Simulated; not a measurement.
## Optical spectrum of GaN, level by level

Settings are changed, step by step, from a base run on GaN.

Program: an electronic-structure code. Level of theory: DFT, PBE, plane-wave PAW, default files, scalar-relativistic, independent-particle optical response without local fields. Results are calculated unless marked as measured.

In doubt: masses and optical values from hybrid runs of this build are listed as unsure, which bears on optical spectra.

**1. The starting structure**

It takes space group F-43m (No. 216, cubic). Conventional cell: a = 4.507 Å, b = 4.507 Å, c = 4.507 Å, α = 90.00°, β = 90.00°, γ = 90.00°. Nearest to Ga lie 4 N at 1.95 Å. Nearest to N lie 4 Ga at 1.95 Å. Farther neighbours and most contacts between anions are not listed.

Coordinates:

```cif
data_structure
_symmetry_space_group_name_H-M 'F-43m'
_symmetry_Int_Tables_number 216
_cell_length_a 4.5070
_cell_length_b 4.5070
_cell_length_c 4.5070
_cell_angle_alpha 90.000
_cell_angle_beta 90.000
_cell_angle_gamma 90.000
_cell_volume 91.55
loop_
_atom_site_label
_atom_site_type_symbol
_atom_site_symmetry_multiplicity
_atom_site_Wyckoff_symbol
_atom_site_fract_x
_atom_site_fract_y
_atom_site_fract_z
_atom_site_occupancy
Ga1 Ga 4 a 0.00000 0.00000 0.00000 1
N1 N 4 d 0.25000 0.25000 0.75000 1
```

**2. Spectrum**

With the density converged, the vertical transitions are summed over the zone.

File input.yaml:

```yaml
crystal:
  lattice:
    - [0.0, 2.2535006075, 2.2535006075]
    - [2.2535006075, 0.0, 2.2535006075]
    - [2.2535006075, 2.2535006075, 0.0]
  atoms:
    - { symbol: Ga, position: [0.0, 0.0, 0.0] }
    - { symbol: "N", position: [0.25, 0.25, 0.25] }
kpoints:
  mp_grid: { grid: [9, 9, 9] }
scf:
  occupations: { method: fixed }
hamiltonian:
  xc: pbe
  pseudopotentials: { kind: paw }
output:
  optics:
    e_range: [0, 20]
    de: 0.05
    sigma: 0.1
    nscf_kmesh: { grid: [10, 10, 10] }
    bands: { spectra_wanted_up_to: 20 }
```

Run with:

```sh
> dft run input.yaml --threads 4 --pin off --max-ram 8192MiB --backend cpu --events-out ev --progress --plain --runs-dir out
```

Numbers of over 12 decimals in the logs are rounded to 6 here.

Log:

```text
[...]
Crystal: 2 atoms, lattice volume = 22.888 Å³
Basis set: ecut = 420 eV, 459 PW (Γ)
Bands: 13, of which v1, the nominal top of the filled ones, is band 9 counted from 1 (8 counted from 0)
[...]
Space group: F-43m (ITA 216), of the structure as read, at distance tolerance 2.8e-5 Å
k-points: 35 of 729 (time reversal used)
[...]
preconditioner: auto → none  [insulator: Δε(μ)=1.714 eV  Ē_g=18.753 eV  n_scr=8 (ndim 8)  ℏωp=32.9 eV  f_vac=0.001  ε∞_Penn≈4.1]
[...]
SCF 1 converged in 8 iterations: F = -4167.897981 eV  dr2 = 2.22e-12
[...]
SCF converged after 8 iterations
Free energy (F): -4167.897981 eV
[...]
Fermi energy:    9.650016 eV
[...]
(head of the table of spectra)
# eps_inf(xx yy zz) = 6.092547 6.092547 6.092547
# eps_inf_bands = all
# eps_inf_summed_bands(xx yy zz) = 6.002271 6.002271 6.002271
# eps_inf_completed(xx yy zz) = 6.092547 6.092547 6.092547
# k_sum = mesh_cells
# eps2_relative_error = 0.0012
# eps_inf_relative_error = 0.0037
# f_sum_n_eff(xx yy zz) = 8.133869 8.133869 8.133869 of n_electrons = 18.000000
# f_sum_n_eff_momentum_only(xx yy zz) = 7.454781 7.454781 7.454781
# n_bands = 23
# n_bands_set_by = photon_energy
# valid_up_to_ev = 31.145530
# evaluated_top_ev = 53.850000
# all_electron_strengths = true
# band_completion = completed
# lanczos_steps = 7
# wanted_up_to_ev = 20.000000
# change_inside_cells = 0.0009 (estimated)
```

Run time: 3.1 s. Hardware: 4 threads of Intel Xeon Platinum 8488C (Sapphire Rapids), shared host; peak memory 0.67 GiB.

Numbers from this step:

| Quantity | Value |
| --- | --- |
| electronic dielectric constant ε∞, mean over x, y and z (by symmetry where fewer were run) | 6.093 |
| absorption onset, first axis (α over 10⁴ cm⁻¹, or the direct gap if that lies higher) | 1.742 eV |
| main peak of Im epsilon, first axis | 9.017 eV |
| photocurrent from vertical transitions in a film 500 nm thick on a perfect mirror (two passes), AM1.5G, no front reflection, all carriers collected | 20.79 mA/cm² |
| least direct gap on the mesh | 1.717 eV |
| bands summed | 23 |
| spectra valid up to | 31.15 eV |
| program's estimate of the k-sum error in Im epsilon | 0.12 % |
| electrons in the f-sum | 8.134 |

The Im ε, any direction has structure finer than the step of the table below, so its rows give means over 0.5 eV, whole bins alone (the curve runs from 0 to 20 eV). Peaks (eV: height): 7.25: 8.42, 9.00: 9.93, 11.40: 8.12.

The Im ε, any direction by photon energy; means over each step:

```csv
photon energy (eV),"Im ε, any direction"
1.0,0
1.5,0.0409
2.0,0.885
2.5,1.33
3.0,1.53
3.5,1.70
4.0,1.89
4.5,2.16
5.0,2.66
5.5,4.15
6.0,5.45
6.5,8.01
7.0,8.30
7.5,7.99
8.0,5.22
8.5,3.44
9.0,8.12
9.5,7.51
10.0,6.11
10.5,4.62
11.0,5.11
11.5,7.24
12.0,5.09
12.5,3.38
13.0,2.51
13.5,2.02
14.0,1.52
14.5,1.20
15.0,0.905
15.5,0.832
16.0,0.814
16.5,0.731
17.0,0.726
17.5,0.818
18.0,0.785
18.5,0.615
19.0,0.573
19.5,0.434
```

**3. Base functional on a coarse mesh, 9×9×9**

To tell the functional's effect from that of the sum over k, the base functional is repeated as a sum at the points of a coarse mesh.

input.yaml, the sections that differ from step 2:

```yaml
kpoints:
  mp_grid: { grid: [7, 7, 7] }
scf:
  occupations: { method: fixed }
  n_extra_bands: 12
output:
  optics:
    e_range: [0, 12]
    de: 0.05
    sigma: 0.2
    nscf_kmesh: { grid: [9, 9, 9] }
    kdotp_interpolation: "off"
    bands: scf
# crystal, hamiltonian: as in step 2
```

Log:

```text
[...]
Crystal: 2 atoms, lattice volume = 22.888 Å³
Basis set: ecut = 420 eV, 459 PW (Γ)
Bands: 21, of which v1, the nominal top of the filled ones, is band 9 counted from 1 (8 counted from 0)
[...]
k-points: 20 of 343 (time reversal used)
[...]
SCF 1 converged in 8 iterations: F = -4167.896988 eV  dr2 = 8.26e-12
[...]
SCF converged after 8 iterations
Free energy (F): -4167.896988 eV
[...]
Fermi energy:    9.651634 eV
[...]
(head of the table of spectra)
# eps_inf(xx yy zz) = 6.168487 6.168487 6.168487
# eps_inf_bands = summed_by_request
# eps_inf_summed_bands(xx yy zz) = 6.168487 6.168487 6.168487
# k_sum = mesh_points (output.optics.kdotp_interpolation: off)
# eps_inf_relative_error = 0.0511
# f_sum_n_eff(xx yy zz) = 7.800054 7.800054 7.800054 of n_electrons = 18.000000
# f_sum_n_eff_momentum_only(xx yy zz) = 7.278797 7.278797 7.278797
# n_bands = 21
# valid_up_to_ev = 29.442615
# evaluated_top_ev = 49.750000
# all_electron_strengths = true
```

Wall time 1 s (4 threads); peak memory 0.42 GiB.

Read-outs, printed or worked out from the files:

* electronic dielectric constant ε∞, mean over x, y and z (by symmetry where fewer were run): 6.168
* least direct gap on the mesh: 1.716 eV
* bands summed: 21
* spectra valid up to: 29.44 eV
* electrons in the f-sum: 7.800

The sum runs over mesh points 0.27 Å⁻¹ apart with no interpolation, so peaks are partly noise of the mesh and static values carry its error.

The runs together. Table of Im ε by photon energy; read off at these points:

```csv
photon energy (eV),base run,"base functional on a coarse mesh, 9×9×9"
1.00,0,0
1.50,2.5e-4,0.775
2.00,0.944,0.333
2.50,1.33,0.246
3.00,1.53,2.11
3.50,1.70,1.45
4.00,1.89,0.956
4.50,2.16,2.23
5.00,2.63,2.92
5.50,4.06,2.75
6.00,5.04,6.36
6.50,8.29,11.3
7.00,8.29,9.67
7.25,8.42,6.70
7.50,8.13,6.58
8.00,5.23,5.85
8.50,3.21,3.61
9.00,9.93,10.7
9.50,7.45,6.00
10.00,6.11,7.87
10.50,4.48,4.16
11.00,4.97,4.32
11.40,8.12,8.35
11.50,7.78,7.54
12.00,5.08,5.09
12.50,3.35,-
13.00,2.49,-
13.50,2.00,-
14.00,1.47,-
14.50,1.21,-
15.00,0.891,-
15.50,0.827,-
16.00,0.811,-
16.50,0.733,-
17.00,0.717,-
17.50,0.823,-
18.00,0.816,-
18.50,0.608,-
19.00,0.586,-
19.50,0.427,-
20.00,0.380,-
```

ε∞ goes from 6.09 to 6.17 and the least direct gap stays at 1.72 eV, in 33 % of the base run's time. The lines are 0.2 eV wide here and 0.1 eV there, which moves peaks by itself. This run lacks the estimate for the higher bands; the summed bands alone gave 6.00 in the other.

**4. Hybrid HSE06**

With a share of exact exchange the empty bands move up; the electron-hole attraction is still left out at this level.

This step: DFT, HSE06, plane-wave PAW, default files, scalar-relativistic, independent-particle optical response without local fields.

Edit input.yaml of step 3 so:

```diff
@@ -14,3 +14,3 @@
 hamiltonian:
-  xc: pbe
+  xc: hse06
   pseudopotentials: { kind: paw }
@@ -22,3 +22,2 @@
     nscf_kmesh: { grid: [9, 9, 9] }
-    kdotp_interpolation: "off"
     bands: scf
```

Log:

```text
[...]
Crystal: 2 atoms, lattice volume = 22.888 Å³
Basis set: ecut = 420 eV, 459 PW (Γ)
Bands: 21, of which v1, the nominal top of the filled ones, is band 9 counted from 1 (8 counted from 0)
[...]
k-points: 20 of 343 (time reversal used)
[...]
SCF 3 converged in 7 iterations: F = -4168.390971 eV  dr2 = 1.76e-13
[...]
SCF 4 converged in 3 iterations: F = -4168.390971 eV  dr2 = 4.91e-12
[...]
Free energy (F): -4168.390971 eV
[...]
Fermi energy:    8.821287 eV
[...]
(head of the table of spectra)
# eps_inf(xx yy zz) = 4.727223 4.727223 4.727223
# eps_inf_bands = summed_by_request
# eps_inf_summed_bands(xx yy zz) = 4.727223 4.727223 4.727223
# k_sum = mesh_points (a hybrid's exchange is known at the k-points alone)
# f_sum_n_eff(xx yy zz) = 8.669724 8.669724 8.669724 of n_electrons = 18.000000
# f_sum_n_eff_momentum_only(xx yy zz) = 6.395553 6.395553 6.395553
# n_bands = 21
# valid_up_to_ev = 19.553405
# evaluated_top_ev = 53.850000
# all_electron_strengths = true
```

Elapsed: 6.4 min, on 4 threads; peak memory 1.4 GiB.

This step gave:

| Item | Value |
| --- | --- |
| electronic dielectric constant ε∞, mean over x, y and z (by symmetry where fewer were run) | 4.727 |
| least direct gap on the mesh | 2.957 eV |
| spectra valid up to | 19.55 eV |
| electrons in the f-sum | 8.670 |

The sum runs over mesh points 0.27 Å⁻¹ apart with no interpolation, so peaks are partly noise of the mesh and static values carry its error.

The Im ε has structure finer than the step of the table below, so its rows give means over 0.25 eV, whole bins alone (the curve runs from 0 to 12 eV). Peaks (eV: height): yardstick 5.150: 4.13, 6.500: 11.3, 7.100: 10.6, 7.750: 8.66, 9.000: 10.7, 10.050: 7.92, 11.400: 8.35; hybrid HSE06 4.050: 2.86, 6.650: 3.27, 8.000: 8.90, 8.550: 9.52, 9.400: 8.44, 10.700: 9.10, 11.800: 6.74.

The runs together. The Im ε by photon energy; means over each step:

```csv
photon energy (eV),yardstick,hybrid HSE06
1.00,7.9e-5,0
1.25,0.0329,0
1.50,0.904,0
1.75,2.12,0
2.00,0.476,0
2.25,0.0128,4.8e-5
2.50,0.423,0.0181
2.75,3.11,0.450
3.00,2.21,0.965
3.25,0.994,0.198
3.50,1.46,0.00740
3.75,1.73,0.355
4.00,1.18,2.28
4.25,2.31,1.43
4.50,2.43,0.756
4.75,3.06,1.07
5.00,3.12,1.19
5.25,3.47,1.04
5.50,2.87,1.13
5.75,4.33,2.17
6.00,6.02,2.34
6.25,6.28,2.17
6.50,10.3,2.34
6.75,6.75,2.60
7.00,9.08,2.56
7.25,7.08,4.06
7.50,6.57,5.61
7.75,8.39,6.33
8.00,5.84,8.29
8.25,2.98,6.45
8.50,3.42,8.87
8.75,5.21,6.25
9.00,10.00,5.14
9.25,8.58,6.03
9.50,6.10,6.96
9.75,5.47,3.04
10.00,7.57,3.13
10.25,5.86,2.63
10.50,4.31,6.16
10.75,4.66,8.71
11.00,4.50,6.71
11.25,6.92,5.37
11.50,7.36,4.99
11.75,5.09,6.50
```

Against “base functional on a coarse mesh, 9×9×9”: ε∞ goes from 6.17 to 4.73 and the least direct gap goes from 1.72 to 2.96 eV, at 379 times that run's time.

**5. Functional LDA**

Another local or semilocal functional on the same cell shows how much of the result is the choice of functional.

This step: DFT, LDA, plane-wave PAW, default files, scalar-relativistic, independent-particle optical response without local fields.

File input.yaml:

```yaml
crystal:
  lattice:
    - [0.0, 2.2535006075, 2.2535006075]
    - [2.2535006075, 0.0, 2.2535006075]
    - [2.2535006075, 2.2535006075, 0.0]
  atoms:
    - { symbol: Ga, position: [0.0, 0.0, 0.0] }
    - { symbol: "N", position: [0.25, 0.25, 0.25] }
kpoints:
  mp_grid: { grid: [9, 9, 9] }
scf:
  occupations: { method: fixed }
hamiltonian:
  xc: lda
  pseudopotentials: { kind: paw }
output:
  optics:
    e_range: [0, 20]
    de: 0.05
    sigma: 0.1
    nscf_kmesh: { grid: [10, 10, 10] }
    bands: { spectra_wanted_up_to: 20 }
```

Log:

```text
[...]
Crystal: 2 atoms, lattice volume = 22.888 Å³
Basis set: ecut = 420 eV, 459 PW (Γ)
Bands: 13, of which v1, the nominal top of the filled ones, is band 9 counted from 1 (8 counted from 0)
[...]
k-points: 35 of 729 (time reversal used)
[...]
SCF 1 converged in 8 iterations: F = -4082.066941 eV  dr2 = 1.04e-13
[...]
SCF converged after 8 iterations
Free energy (F): -4082.066941 eV
[...]
Fermi energy:    9.279936 eV
[...]
(head of the table of spectra)
# eps_inf(xx yy zz) = 6.191895 6.191895 6.191895
# eps_inf_bands = all
# eps_inf_summed_bands(xx yy zz) = 6.101001 6.101001 6.101001
# eps_inf_completed(xx yy zz) = 6.191895 6.191895 6.191895
# k_sum = mesh_cells
# eps2_relative_error = 0.0012
# eps_inf_relative_error = 0.0037
# f_sum_n_eff(xx yy zz) = 8.137124 8.137124 8.137124 of n_electrons = 18.000000
# f_sum_n_eff_momentum_only(xx yy zz) = 7.477895 7.477895 7.477895
# n_bands = 23
# n_bands_set_by = photon_energy
# valid_up_to_ev = 31.032859
# evaluated_top_ev = 53.700000
# all_electron_strengths = true
# band_completion = completed
# lanczos_steps = 7
# wanted_up_to_ev = 20.000000
# change_inside_cells = 0.0008 (estimated)
```

It took 3.1 s on 4 threads; peak memory 0.66 GiB.

Read-outs, printed or worked out from the files:

- electronic dielectric constant ε∞, mean over x, y and z (by symmetry where fewer were run): 6.192
- absorption onset, first axis (α over 10⁴ cm⁻¹, or the direct gap if that lies higher): 1.758 eV
- main peak of Im epsilon, first axis: 8.858 eV
- photocurrent from vertical transitions in a film 500 nm thick on a perfect mirror (two passes), AM1.5G, no front reflection, all carriers collected: 20.38 mA/cm²
- least direct gap on the mesh: 1.732 eV
- bands summed: 23
- spectra valid up to: 31.03 eV
- electrons in the f-sum: 8.137

The Im ε has structure finer than the step of the table below, so its rows give means over 1 eV, whole bins alone (the curve runs from 0 to 20 eV). Peaks (eV: height): base run 7.2: 8.42, 9.0: 9.93, 11.4: 8.12; functional LDA 7.2: 8.80, 8.8: 10.4, 11.2: 8.16.

The runs together. Im ε against photon energy; means over each step:

```csv
photon energy (eV),base run,functional LDA
1,0,0
2,0.779,0.761
3,1.53,1.54
4,1.90,1.94
5,2.76,3.00
6,5.88,6.26
7,8.29,8.58
8,5.30,5.03
9,6.89,7.68
10,6.06,5.77
11,5.61,6.15
12,5.19,4.62
13,2.55,2.37
14,1.56,1.48
15,0.946,0.894
16,0.806,0.788
17,0.751,0.742
18,0.751,0.708
19,0.550,0.548
```

ε∞ goes from 6.09 to 6.19, the least direct gap goes from 1.72 to 1.73 eV, the onset goes from 1.74 to 1.76 eV and the main peak goes from 9.02 to 8.86 eV, at about the same cost.

(Continued in part 2 of 2.)

[Logs are printed without paths, hosts, clocks, repeated set-up lines and the standing remarks that a program may print on its own settings, such as how far it seeks lower states.]

[Hosts, paths, dates, database ids (printed as entryN), source tags and the programs' standing remarks are cut or masked in the printed files.]
